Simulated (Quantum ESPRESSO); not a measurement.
Consider CdO (Monteponite, Fm-3m).

```xyz
2
Lattice="0.0000 2.3495 2.3495 2.3495 0.0000 2.3495 2.3495 2.3495 0.0000" Properties=species:S:1:pos:R:3 pbc="T T T"
Cd    0.0000    0.0000    0.0000
O     2.3495    2.3495    2.3495
```

Absorber: atom 2, with 6 Cd at 2.35 Å (octahedral, site symmetry m-3m). Method: Quantum ESPRESSO XSpectra, PBE, excited-electron core hole (neutral cell), 12-atom cell with 5.8 Å between holes, 6×6×6 k points, dipole transitions, Lorentzian half width 0.3 eV up to 4 eV, rising linearly to 2.5 eV at 25 eV.

Q: What does the O K edge look like?

Main maxima up to 24 eV above the zero (height): 2.0 eV (2.06), 2.7 eV (2.09), 4.3 eV (1.97), 5.6 eV (1.94), 9.8 eV (0.91) and 22.3 eV (1.33). A K edge sees empty p states on the absorber. The total-energy difference is 537.49 eV. One term is added: -8.91 eV, since the hole is spin-paired here and a spin-polarised one costs that much less in the free atom (computed apart). The photon energy is then 528.58 eV. The functional leaves an error of a few eV in such absolute values.

The O K spectrum (energy from the energy zero of the input (xe0, at the border of filled and empty states); intensity scaled to a mean of 1 over the first 20 eV; the points at xe0, where the cut of filled states can leave a spike, are interpolated):

```tsv
E (eV)	intensity
-2.0	0.06
-1.5	0.08
-1.0	0.11
-0.5	0.18
0.0	0.45
0.5	0.79
1.0	1.23
1.5	1.73
2.0	2.06
2.5	2.07
3.0	2.00
3.5	1.61
4.0	1.76
4.5	1.89
5.0	1.77
5.5	1.92
6.0	1.79
6.5	1.53
7.0	1.25
7.5	1.00
8.0	0.85
8.5	0.78
9.0	0.81
9.5	0.89
10.0	0.90
10.5	0.80
11.0	0.67
11.5	0.57
12.0	0.51
12.5	0.48
13.0	0.46
13.5	0.44
14.0	0.43
14.5	0.43
15.0	0.43
15.5	0.44
16.0	0.47
16.5	0.50
17.0	0.54
17.5	0.59
18.0	0.65
18.5	0.71
19.0	0.77
19.5	0.85
20.0	0.95
20.5	1.06
21.0	1.17
21.5	1.26
22.0	1.32
22.5	1.33
23.0	1.29
23.5	1.22
24.0	1.14
24.5	1.05
25.0	0.97
25.5	0.90
26.0	0.84
26.5	0.79
27.0	0.74
27.5	0.70
28.0	0.68
28.5	0.67
29.0	0.67
29.5	0.68
30.0	0.70
30.5	0.72
31.0	0.74
31.5	0.74
32.0	0.74
```

The holes are only 5.8 Å apart, so the shape is probably not converged with cell size; no larger cell was run here. Lifetime broadening is put in by hand, and intensities beyond about 20 eV depend on it and on the partial waves. The structure is a published determination, not relaxed.

Run times and hardware (PBE, CdO, cutoff 50 Ry), on shared hosts:

| program | run | atoms | k-mesh | core hole | hardware | wall time |
| --- | --- | --- | --- | --- | --- | --- |
| Quantum ESPRESSO's pw.x | SCF | 2 | 10×10×10 | – | 4 MPI ranks of Arm Neoverse V2 | 6 s |
| Quantum ESPRESSO's pw.x | SCF | 12 | 5×5×5 | XCH | 4 MPI ranks of Arm Neoverse V2 | 2.6 min |
| Quantum ESPRESSO's xspectra.x | a stored spectrum broadened anew | 12 | 6×6×6 | XCH | 1 thread of Arm Neoverse V2 | 5.6 s |

Each time is that of one step. Some steps read the files of earlier runs, which need not all be listed here.

[Banner, clock and machine lines of the logs are left out without a mark of their own.]

[Logs are printed without paths, hosts, clocks, repeated set-up lines and the standing remarks that a program may print on its own settings, such as how far it seeks lower states.]

[Hosts, paths, dates, database ids (printed as entryN), source tags and the programs' standing remarks are cut or masked in the printed files.]

[Lists of maxima count a maximum above −3 eV only where it reaches 4 % of the highest in the window and stands out from its surroundings by 2 % of it (1.5 % where it reaches 55 %); shoulders and weaker maxima are passed over, and of the rest the first, up to two pre-edge ones and the few strongest are named.]

[This study's Quantum ESPRESSO runs used version 7.5.]
